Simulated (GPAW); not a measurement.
## P2Ru (Pnnm): G0W0 with GPAW, start to end

How does a plane-wave GW calculation on P2Ru (Pnnm) run from the first input to the gap?

Method: LDA and many-body steps on it, plane waves, in GPAW 26.7.0.

## Step 1: Set-up

Symmetry: Pnnm, No. 58, orthorhombic system. The conventional cell has a = 5.117 Å, b = 5.891 Å, c = 2.871 Å, α = 90.00°, β = 90.00°, γ = 90.00°. Nearest to P lie 1 P at 2.23 Å and 3 Ru at 2.35 to 2.37 Å. Ru has 6 P at 2.35 to 2.37 Å nearest. Farther neighbours are not listed.

Structure file:

```cif
data_structure
_symmetry_space_group_name_H-M 'P 1'
_symmetry_Int_Tables_number 1
_cell_length_a 5.1169
_cell_length_b 5.8915
_cell_length_c 2.8709
_cell_angle_alpha 90.000
_cell_angle_beta 90.000
_cell_angle_gamma 90.000
_cell_volume 86.55
loop_
_atom_site_label
_atom_site_type_symbol
_atom_site_fract_x
_atom_site_fract_y
_atom_site_fract_z
_atom_site_occupancy
P1 P 0.16170 0.37270 0.00000 1
P2 P 0.83830 0.62730 0.00000 1
P3 P 0.66170 0.12730 0.50000 1
P4 P 0.33830 0.87270 0.50000 1
Ru5 Ru 0.00000 0.00000 0.00000 1
Ru6 Ru 0.50000 0.50000 0.50000 1
```

The cell and positions come from the Crystallography Open Database and are kept as given unless a step says otherwise.

## Step 2: Ground state

This step: GPAW 26.7.0; DFT, LDA, plane waves, PAW.

The ground-state density comes first.

run.py

```python
import json
import numpy as np
from gpaw.mpi import world
from ase import Atoms
from gpaw import GPAW, PW, FermiDirac

atoms = Atoms(['P', 'P', 'P', 'P', 'Ru', 'Ru'],
    cell=[[5.1169000000, 0.0000000000, 0.0000000000],
      [0.0000000000, 5.8915000000, 0.0000000000],
      [0.0000000000, 0.0000000000, 2.8709000000]],
    scaled_positions=[[0.1617000000, 0.3727000000, 0.0000000000],
      [0.8383000000, 0.6273000000, 0.0000000000],
      [0.6617000000, 0.1273000000, 0.5000000000],
      [0.3383000000, 0.8727000000, 0.5000000000],
      [0.0000000000, 0.0000000000, 0.0000000000],
      [0.5000000000, 0.5000000000, 0.5000000000]],
    pbc=(True, True, True))
calc = GPAW(mode=PW(450),
    xc='LDA',
    kpts={'size': (6, 4, 8), 'gamma': True},
    occupations=FermiDirac(0.001),
    nbands=-9,
    convergence={'density': 1e-6, 'bands': -3},
    maxiter=100,
    txt='gs.txt')
atoms.calc = calc
res = {'energy': atoms.get_potential_energy()}
kpts = calc.get_ibz_k_points()
res['kpts'] = kpts
res['eigenvalues'] = [calc.get_eigenvalues(kpt=k) for k in range(len(kpts))]
res['n_electrons'] = calc.get_number_of_electrons()
calc.write('gs.gpw')

if world.rank == 0:
    with open('result.json', 'w') as f:
        json.dump(res, f, default=lambda x: x.tolist())
```

On the command line:

```sh
mpirun -n 4 gpaw python run.py
```

Numbers of over 12 decimals in the logs are rounded to 6 here.

What it wrote:

```text
__  _  _
 | _ |_)|_||  |
 |__||  | ||/\| - 26.7.0

Input parameters:
  mode=PW(ecut=450.000000),
  convergence={'density': 1e-06, 'bands': -3},
  kpts=MonkhorstPack(size=(6, 4, 8), gamma=True),
  maxiter=100,
  nbands=-9,
  occupations=Occupations(name='fermi-dirac', width=0.001, fixmagmom=False),
  xc=XC(name='LDA')
  [... matrices ...]
Diagonalizing LCAO Hamiltonian
Converting LCAO to pw mode
     .------------.
    /|            |
   / |            |
  /  |   P        |
 *   .---Ru-------.
 |  /     P   P  /
 | /            /
 |/  P         /
 Ru-----------*

Atoms  # Å, Bohr magnetons
|   | symbol |        x |        y |        z |    initial magnetic moments |
| 0 |      P | 0.827403 | 2.195762 | 0.000000 | ( 0.0000,  0.0000,  0.0000) |
| 1 |      P | 4.289497 | 3.695738 | 0.000000 | ( 0.0000,  0.0000,  0.0000) |
| 2 |      P | 3.385853 | 0.749988 | 1.435450 | ( 0.0000,  0.0000,  0.0000) |
| 3 |      P | 1.731047 | 5.141512 | 1.435450 | ( 0.0000,  0.0000,  0.0000) |
| 4 |     Ru | 0.000000 | 0.000000 | 0.000000 | ( 0.0000,  0.0000,  0.0000) |
| 5 |     Ru | 2.558450 | 2.945750 | 1.435450 | ( 0.0000,  0.0000,  0.0000) |

Unit cell  # Å
| periodic |        x |        y |        z |  lengths |    angles |
|      yes | 5.116900 | 0.000000 | 0.000000 | 5.116900 | 90.000000 |
|      yes | 0.000000 | 5.891500 | 0.000000 | 5.891500 | 90.000000 |
|      yes | 0.000000 | 0.000000 | 2.870900 | 2.870900 | 90.000000 |

Number of symmetries: 4
Symmetry operations  # r_c * U_cc + t_c -> r_c
|   | kind |            matrix            |
| 0 |  E   |  1, 0, 0,  0, 1, 0,  0, 0, 1 |
| 1 |  σ   |  1, 0, 0,  0, 1, 0,  0, 0,-1 |
| 2 |  C2  | -1, 0, 0,  0,-1, 0,  0, 0, 1 |
| 3 |  i   | -1, 0, 0,  0,-1, 0,  0, 0,-1 |

BZ-sampling:
  Number of BZ points: 192
  Number of IBZ points: 70

  Monkhorst-Pack size: [6, 4, 8]
  Monkhorst-Pack shift: [0.083333, 0.125, 0.0625]

K-points  # in reciprocal-cell coordinates
|     |                                coordinates |     weight |
|   0 | (  0.00000000,   0.00000000,   0.00000000) | 0.00520833 |
|   1 | (  0.00000000,   0.00000000,   0.12500000) | 0.01041667 |
|   2 | (  0.00000000,   0.00000000,   0.25000000) | 0.01041667 |
|   3 | (  0.00000000,   0.00000000,   0.37500000) | 0.01041667 |
|   4 | (  0.00000000,   0.00000000,   0.50000000) | 0.00520833 |
|   5 | (  0.00000000,   0.25000000,   0.00000000) | 0.01041667 |
|   6 | (  0.00000000,   0.25000000,   0.12500000) | 0.02083333 |
|   7 | (  0.00000000,   0.25000000,   0.25000000) | 0.02083333 |
|   8 | (  0.00000000,   0.25000000,   0.37500000) | 0.02083333 |
|   9 | (  0.00000000,   0.25000000,   0.50000000) | 0.01041667 |
| ... |                                            |            |
|  69 | (  0.50000000,   0.50000000,   0.50000000) | 0.00520833 |

Plane wave coefficients: 1906
Cutoff: 450.000000 eV

Spin-components: 1 (collinear spins)
Bands:           35
Projectors:      32
Spin-degeneracy: 2
Datatype:        complex128

  Storage: CPU
  Wave functions: 72_637_600 bytes (18_159_400 per core)
  Projectors: 53_959_360 bytes (13_489_840 per core)
  [... matrices ...]
Parallelization:
  kpt:    4
  domain: 1
  band:   1

Density:
  Valence electrons: 52.0
  Components: 1
  Grid points: [27 30 15]
  Charge: 0.0  # |e|

Potential:
  Grid points: [27 30 15]

species:
  P:
    name:    Phosphorus
    Z:       15.0
    valence: 5
    core:    10
    charge:  0.0  # [|e|]
    compensation charges:
      type: gauss
      rc: 0.30  # [Å]
      lmax: 2
    cutoffs:
      filter: 1.69  # [Å]
      core: 1.81  # [Å]
    projectors
    | kind |    occ | energy [eV] | rcut [Å] |
    |   3s |  2.000 |     -14.015 |    0.953 |
    |   3p |  3.000 |      -5.596 |    0.953 |
    |    s |        |      13.197 |    0.953 |
    |    p |        |      21.615 |    0.953 |
    |    d |        |       0.000 |    0.953 |

    Using partial waves for P as LCAO basis

  Ru:
    name:    Ruthenium
    Z:       44.0
    valence: 16
    core:    28
    charge:  0.0  # [|e|]
    compensation charges:
      type: gauss
      rc: 0.39  # [Å]
      lmax: 2
    cutoffs:
      filter: 2.16  # [Å]
      core: 1.30  # [Å]
    projectors
    | kind |    occ | energy [eV] | rcut [Å] |
    |   4s |  2.000 |     -76.385 |    1.281 |
    |   5s |  1.000 |      -4.507 |    1.281 |
    |   4p |  6.000 |     -46.536 |    1.286 |
    |   5p |  0.000 |      -1.033 |    1.286 |
    |   4d |  7.000 |      -5.402 |    1.254 |
    |    d |        |      21.810 |    1.254 |

    Using partial waves for Ru as LCAO basis

Reference energy: -283337.253140  # eV

eigensolver:
  PPCG
  Converge bands: -3
  niter=2

density mixing:
  MSR1-Mixer
  Pratt-step length: 0.05
  Maximum mixing coefficient: 0.75
  Old densities: 10
  SVD Regularization: 0.005
  Good broyden scale: 1.0
  Trust region scale: 1.0
  Backstep threshold: 4.0
  History deletion threshold: 6.0
  Fourier metric: weight=20.0, sigma=0.015

occupation numbers:
  Fermi-Dirac:
    width: 0.0010  # eV

poisson solver:
  ecut: 3600.000000  # eV

xc functional:
  name: None

Initialization done in: 3.022 s

convergence criteria:
- Maximum integral of absolute [dens]ity change: 1e-06 electrons / valence electron
- Maximum [total energy] change in last 3 cyles: 0.0005 eV / valence electron
- Maximum integral of absolute [eigenst]ate change: 4e-08 eV^2 / valence electron
maximum number of iterations: 100

SCF iterations
|iter     |     time |      energy | eigst |  dens |
|iter:   1|  |  -51.872008 | +0.79 |       |
|iter:   2|  |  -51.477648 | -1.01 | -1.06 |
|iter:   3|  |  -50.252877 | -1.12 | -1.10 |
|iter:   4|  |  -50.162855 | -2.15 | -1.51 |
|iter:   5|  |  -50.118410 | -2.33 | -1.80 |
|iter:   6|  |  -50.123504 | -2.70 | -2.39 |
|iter:   7|  |  -50.115302c| -3.06 | -2.40 |
|iter:   8|  |  -50.115258c| -4.72 | -3.05 |
|iter:   9|  |  -50.115257c| -5.88 | -3.48 |
|iter:  10|  |  -50.115258c| -7.13 | -4.36 |
|iter:  11|  |  -50.115258c| -7.32 | -4.74 |
|iter:  12|  |  -50.115258c| -7.66c| -5.14 |
|iter:  13|  |  -50.115258c| -8.48c| -5.75 |
|iter:  14|  |  -50.115258c| -8.91c| -6.47c|

Converged in 14 steps
SCF loop duration: 16.207 s (1.158 s/step)
Energy contributions relative to reference atoms: (reference = -283337.253140)
  [... matrices ...]
Energy contributions:
  Kinetic:          22.588888
  Coulomb:         -26.003861
  Zero:             -0.574133
  External:          0.000000
  Xc:              -46.126152
  Entropy:          -0.000000
  Spinorbit:         0.000000
  ----------------------------
  Free energy:     -50.115258
  Extrapolated:    -50.115258

dipole moment: (-17.944631, -20.661102, -25.603004)  # |e|*Ang

Fermi level: 10.003
Eigenvalues  # (at kpt = [0.000, 0.000, 0.000])
| band index |      eig [eV] | occ [0-2] |
|          0 |       -62.533 |     2.000 |
|        ... |               |           |
|         18 |         6.698 |     2.000 |
|         19 |         7.293 |     2.000 |
|         20 |         7.547 |     2.000 |
|         21 |         7.619 |     2.000 |
|         22 |         8.412 |     2.000 |
|         23 |         8.790 |     2.000 |
|         24 |         9.083 |     2.000 |
|         25 |         9.348 |     2.000 |
|         26 |        11.182 |     0.000 |
[...]
|         30 |        14.328 |     0.000 |
|         31 |        15.454 |     0.000 |
|         32 |        16.205 |     0.000 |
|         33 |        16.365 |     0.000 |
|         34 |        16.612 |     0.000 |

Gap: 0.436 eV
Transition (v -> c):
  (s=0, k=14, n=25, [0.00, 0.50, 0.50]) -> (s=0, k=2, n=26, [0.00, 0.00, 0.25])
Direct/indirect transitions are different
Direct gap: 0.931 eV
Transition at: (s=0, k=7, n=25, [0.00, 0.25, 0.25])
# Writing to gs.gpw (mode='')
  [... matrices ...]
```

Run time: 21 s. Hardware: 4 MPI ranks of AMD EPYC 7R43, shared host; peak memory 0.81 GiB.

This step gave:

* total energy: -50.1153 eV
* gap: 0.4355 eV
* k of the valence top: 0, 0.5, 0.5
* k of the conduction bottom: 0, 0, 0.25
* least direct gap: 0.9311 eV

The gap is indirect, with the least direct gap 0.50 eV higher.

## Step 3: Bands along the symmetry lines

Levels along a band path, at the cheap level, show where the edges lie and whether the meshes to come will hold them.

run.py

```python
import json
import numpy as np
from gpaw.mpi import world
from gpaw import GPAW

path = [[0.000000, 0.000000, 0.000000],
    [0.062500, 0.000000, 0.000000],
    [0.125000, 0.000000, 0.000000],
    [0.187500, 0.000000, 0.000000],
    [0.250000, 0.000000, 0.000000],
    [0.312500, 0.000000, 0.000000],
    [0.375000, 0.000000, 0.000000],
    [0.437500, 0.000000, 0.000000],
    [0.500000, 0.000000, 0.000000],
    [0.500000, 0.062500, 0.000000],
    [0.500000, 0.125000, 0.000000],
    [0.500000, 0.187500, 0.000000],
    [0.500000, 0.250000, 0.000000],
    [0.500000, 0.312500, 0.000000],
    [0.500000, 0.375000, 0.000000],
    [0.500000, 0.437500, 0.000000],
    [0.500000, 0.500000, 0.000000],
    [0.437500, 0.500000, 0.000000],
    [0.375000, 0.500000, 0.000000],
    [0.312500, 0.500000, 0.000000],
    [0.250000, 0.500000, 0.000000],
    [0.187500, 0.500000, 0.000000],
    [0.125000, 0.500000, 0.000000],
    [0.062500, 0.500000, 0.000000],
    [0.000000, 0.500000, 0.000000],
    [0.000000, 0.437500, 0.000000],
    [0.000000, 0.375000, 0.000000],
    [0.000000, 0.312500, 0.000000],
    [0.000000, 0.250000, 0.000000],
    [0.000000, 0.187500, 0.000000],
    [0.000000, 0.125000, 0.000000],
    [0.000000, 0.062500, 0.000000],
    [0.000000, 0.000000, 0.000000],
    [0.000000, 0.000000, 0.062500],
    [0.000000, 0.000000, 0.125000],
    [0.000000, 0.000000, 0.187500],
    [0.000000, 0.000000, 0.250000],
    [0.000000, 0.000000, 0.312500],
    [0.000000, 0.000000, 0.375000],
    [0.000000, 0.000000, 0.437500],
    [0.000000, 0.000000, 0.500000],
    [0.062500, 0.000000, 0.500000],
    [0.125000, 0.000000, 0.500000],
    [0.187500, 0.000000, 0.500000],
    [0.250000, 0.000000, 0.500000],
    [0.312500, 0.000000, 0.500000],
    [0.375000, 0.000000, 0.500000],
    [0.437500, 0.000000, 0.500000],
    [0.500000, 0.000000, 0.500000],
    [0.500000, 0.062500, 0.500000],
    [0.500000, 0.125000, 0.500000],
    [0.500000, 0.187500, 0.500000],
    [0.500000, 0.250000, 0.500000],
    [0.500000, 0.312500, 0.500000],
    [0.500000, 0.375000, 0.500000],
    [0.500000, 0.437500, 0.500000],
    [0.500000, 0.500000, 0.500000],
    [0.437500, 0.500000, 0.500000],
    [0.375000, 0.500000, 0.500000],
    [0.312500, 0.500000, 0.500000],
    [0.250000, 0.500000, 0.500000],
    [0.187500, 0.500000, 0.500000],
    [0.125000, 0.500000, 0.500000],
    [0.062500, 0.500000, 0.500000],
    [0.000000, 0.500000, 0.500000],
    [0.000000, 0.437500, 0.500000],
    [0.000000, 0.375000, 0.500000],
    [0.000000, 0.312500, 0.500000],
    [0.000000, 0.250000, 0.500000],
    [0.000000, 0.187500, 0.500000],
    [0.000000, 0.125000, 0.500000],
    [0.000000, 0.062500, 0.500000],
    [0.000000, 0.000000, 0.500000],
    [0.500000, 0.000000, 0.000000],
    [0.500000, 0.000000, 0.062500],
    [0.500000, 0.000000, 0.125000],
    [0.500000, 0.000000, 0.187500],
    [0.500000, 0.000000, 0.250000],
    [0.500000, 0.000000, 0.312500],
    [0.500000, 0.000000, 0.375000],
    [0.500000, 0.000000, 0.437500],
    [0.500000, 0.000000, 0.500000],
    [0.000000, 0.500000, 0.000000],
    [0.000000, 0.500000, 0.062500],
    [0.000000, 0.500000, 0.125000],
    [0.000000, 0.500000, 0.187500],
    [0.000000, 0.500000, 0.250000],
    [0.000000, 0.500000, 0.312500],
    [0.000000, 0.500000, 0.375000],
    [0.000000, 0.500000, 0.437500],
    [0.000000, 0.500000, 0.500000],
    [0.500000, 0.500000, 0.000000],
    [0.500000, 0.500000, 0.062500],
    [0.500000, 0.500000, 0.125000],
    [0.500000, 0.500000, 0.187500],
    [0.500000, 0.500000, 0.250000],
    [0.500000, 0.500000, 0.312500],
    [0.500000, 0.500000, 0.375000],
    [0.500000, 0.500000, 0.437500],
    [0.500000, 0.500000, 0.500000]]
calc = GPAW('gs.gpw').fixed_density(kpts=path,
    symmetry='off',
    nbands=36,
    convergence={'bands': 32},
    txt='bands.txt')
res = {}
kpts = calc.get_ibz_k_points()
res['kpts'] = kpts
res['eigenvalues'] = [calc.get_eigenvalues(kpt=k) for k in range(len(kpts))]
res['n_electrons'] = calc.get_number_of_electrons()

if world.rank == 0:
    with open('result.json', 'w') as f:
        json.dump(res, f, default=lambda x: x.tolist())
```

On the command line:

```sh
mpirun -n 4 gpaw python run.py
```

What it wrote:

```text
Diagonalizing LCAO Hamiltonian
Converting LCAO to pw mode
convergence criteria:
- Maximum integral of absolute [eigenst]ate change: 4e-08 eV^2 / valence electron
maximum number of iterations: 100

SCF iterations
|iter     |     time |      energy | eigst |  dens |
|iter:   1|  |             | +0.62 |       |
|iter:   2|  |             | -1.02 |       |
|iter:   3|  |             | -2.10 |       |
[...]
|iter:   9|  |             | -6.58 |       |
|iter:  10|  |             | -7.30 |       |
|iter:  11|  |             | -7.91c|       |
SCF steps: 11
  __  _  _
 | _ |_)|_||  |
 |__||  | ||/\| - 26.7.0

Input parameters:
  mode=PW(ecut=450.000000),
  convergence={'bands': 32},
  gpts=array([27, 30, 15]),
  kpts=KPoints(kpts=array([[0.    , 0.    , 0.    ],
         [0.0625, 0.    , 0.    ],
         [0.125 , 0.    , 0.    ],
         [0.1875, 0.    , 0.    ],
         [0.25  , 0.    , 0.    ],
         [0.3125, 0.    , 0.    ],
         [0.375 , 0.    , 0.    ],
[...]
[0.5   , 0.0625, 0.    ],
[...]
[0.5   , 0.1875, 0.    ],
[...]
[0.5   , 0.3125, 0.    ],
[...]
[0.    , 0.    , 0.0625],
[...]
[0.    , 0.    , 0.1875],
[...]
[0.    , 0.    , 0.3125],
[...]
[0.1875, 0.5   , 0.5   ],
[...]
[0.0625, 0.5   , 0.5   ],
[...]
[0.    , 0.1875, 0.5   ],
[...]
[0.    , 0.0625, 0.5   ],
[...]
[0.5   , 0.5   , 0.25  ],
         [0.5   , 0.5   , 0.3125],
         [0.5   , 0.5   , 0.375 ],
         [0.5   , 0.5   , 0.4375],
         [0.5   , 0.5   , 0.5   ]])),
  maxiter=100,
  nbands=36,
  occupations=Occupations(name='fermi-dirac', width=0.001, fixmagmom=False),
  parallel={},
  symmetry=Symmetry(point_group=False, time_reversal=False),
  xc=XC(name='LDA')
```

Elapsed: 22 s, on 4 MPI ranks; peak memory 0.92 GiB; 88 s of CPU time.

This step gave:

| Property | Result |
| --- | --- |
| gap | 0.4355 eV |
| k of the valence top | 0, 0.5, 0.5 |
| k of the conduction bottom | 0, 0, 0.25 |
| least direct gap | 1.226 eV |

The gap is 0.436 eV, as in the run before at this level.

Electronic bands along the path, in eV, zero at the top of the highest filled band:

```csv
point,band 23,band 24,band 25,band 26,band 27,band 28,band 29,band 30
Γ,-1.22,-0.84,-0.55,-0.28,1.55,3.06,3.45,3.94
halfway,-1.01,-0.88,-0.60,-0.36,2.27,3.10,3.60,4.31
X,-1.06,-1.06,-0.53,-0.53,3.80,3.80,3.85,3.85
halfway,-1.05,-1.05,-0.47,-0.47,3.23,3.23,3.95,3.95
S,-0.50,-0.50,-0.41,-0.41,2.62,2.62,4.09,4.09
halfway,-0.99,-0.99,-0.51,-0.51,2.92,2.92,3.19,3.19
Y,-0.63,-0.63,-0.62,-0.62,2.75,2.75,3.06,3.06
halfway,-1.14,-0.83,-0.60,-0.46,1.99,3.09,3.23,3.57
Γ,-1.22,-0.84,-0.55,-0.28,1.55,3.06,3.45,3.94
halfway,-1.38,-1.31,-1.06,-0.89,0.44,0.78,3.11,3.17
Z,-1.09,-1.09,-0.91,-0.91,1.13,1.13,3.02,3.02
halfway,-1.66,-1.66,-1.11,-1.11,1.65,1.65,3.05,3.05
U,-2.07,-2.07,-1.24,-1.24,2.01,2.01,3.31,3.31
halfway,-1.59,-1.59,-0.73,-0.73,1.81,1.81,2.92,2.92
R,-1.54,-1.54,-0.29,-0.29,1.51,1.51,2.69,2.69
halfway,-1.56,-1.56,-0.53,-0.53,1.39,1.39,2.65,2.65
T,-1.95,-1.95,0.00,0.00,1.30,1.30,1.92,1.92
halfway,-1.36,-1.36,-1.04,-1.04,1.23,1.23,2.63,2.63
Z,-1.09,-1.09,-0.91,-0.91,1.13,1.13,3.02,3.02
jump to X,-1.06,-1.06,-0.53,-0.53,3.80,3.80,3.85,3.85
halfway,-1.55,-1.55,-1.22,-1.22,1.84,1.84,2.90,2.90
U,-2.07,-2.07,-1.24,-1.24,2.01,2.01,3.31,3.31
jump to Y,-0.63,-0.63,-0.62,-0.62,2.75,2.75,3.06,3.06
halfway,-1.47,-1.47,-0.26,-0.26,1.08,1.08,3.34,3.34
T,-1.95,-1.95,0.00,0.00,1.30,1.30,1.92,1.92
jump to S,-0.50,-0.50,-0.41,-0.41,2.62,2.62,4.09,4.09
```

## Step 4: Empty states on the mesh, 4×4×6 mesh, 301 bands

The sums over transitions need many empty states on a uniform mesh; this step solves for them.

run.py

```python
import json
import numpy as np
from gpaw.mpi import world
from gpaw import GPAW

calc = GPAW('gs.gpw').fixed_density(kpts={'size': (4, 4, 6), 'gamma': True},
    parallel={'domain': 1, 'band': 1},
    txt='nscf.txt')
calc.diagonalize_full_hamiltonian(nbands=301)
calc.write('full.gpw', mode='all')
res = {}
kpts = calc.get_ibz_k_points()
res['kpts'] = kpts
res['eigenvalues'] = [calc.get_eigenvalues(kpt=k) for k in range(len(kpts))]
res['n_electrons'] = calc.get_number_of_electrons()

if world.rank == 0:
    with open('result.json', 'w') as f:
        json.dump(res, f, default=lambda x: x.tolist())
```

On the command line:

```sh
mpirun -n 4 gpaw python run.py
```

What it wrote:

```text
Diagonalizing LCAO Hamiltonian
Converting LCAO to pw mode
convergence criteria:
- Maximum integral of absolute [eigenst]ate change: 4e-08 eV^2 / valence electron
maximum number of iterations: 100

SCF iterations
|iter     |     time |      energy | eigst |  dens |
|iter:   1|  |             | +0.61 |       |
|iter:   2|  |             | -1.00 |       |
|iter:   3|  |             | -2.12 |       |
[...]
|iter:   9|  |             | -6.62 |       |
|iter:  10|  |             | -7.35 |       |
|iter:  11|  |             | -7.95c|       |
SCF steps: 11
  __  _  _
 | _ |_)|_||  |
 |__||  | ||/\| - 26.7.0

Input parameters:
  mode=PW(ecut=450.000000),
  convergence={'density': 1e-06, 'bands': -3},
  gpts=array([27, 30, 15]),
  kpts=MonkhorstPack(size=(4, 4, 6), gamma=True),
  maxiter=100,
  nbands=35,
  occupations=Occupations(name='fermi-dirac', width=0.001, fixmagmom=False),
  parallel={'domain': 1, 'band': 1},
  xc=XC(name='LDA')
Matrix size: 1906x1906
# Writing to full.gpw (mode='all')
  [... matrices ...]

timing:  # [seconds]
  Total: 37.483  # ━━━━━━━━━━━━━━━━━━━━━━━━━━━━━━━━━━━━━━━━━━━━━━━━━━━━━━━━━━
```

Run time: 49 s. Hardware: 4 MPI ranks; peak memory 2.2 GiB.

Numbers from this step:

```
gap                                                           : 0.5268 eV
k of the valence top                                          : 0, 0.5, 0.5
k of the conduction bottom                                    : 0, 0, 0.1667
least direct gap                                              : 1.167 eV
k points computed                                             : 40
lowest point of the top converged band, above the valence top : 112.1153 eV
```

On this mesh the gap is 0.527 eV. The earlier step found 0.436 eV, so this mesh misses an edge.

[end of part 1 of 2]

[Paths, hosts, dates, memory and timing lines, banners, echoed tables and standing remarks are left out of the program output.]

[Logs are printed without paths, hosts, clocks, repeated set-up lines and the standing remarks that a program may print on its own settings, such as how far it seeks lower states.]

[Runs of the session that timed out or met a known fault of the program may be left out.]

[Hosts, paths, dates, database ids (printed as entryN), source tags and the programs' standing remarks are cut or masked in the printed files.]
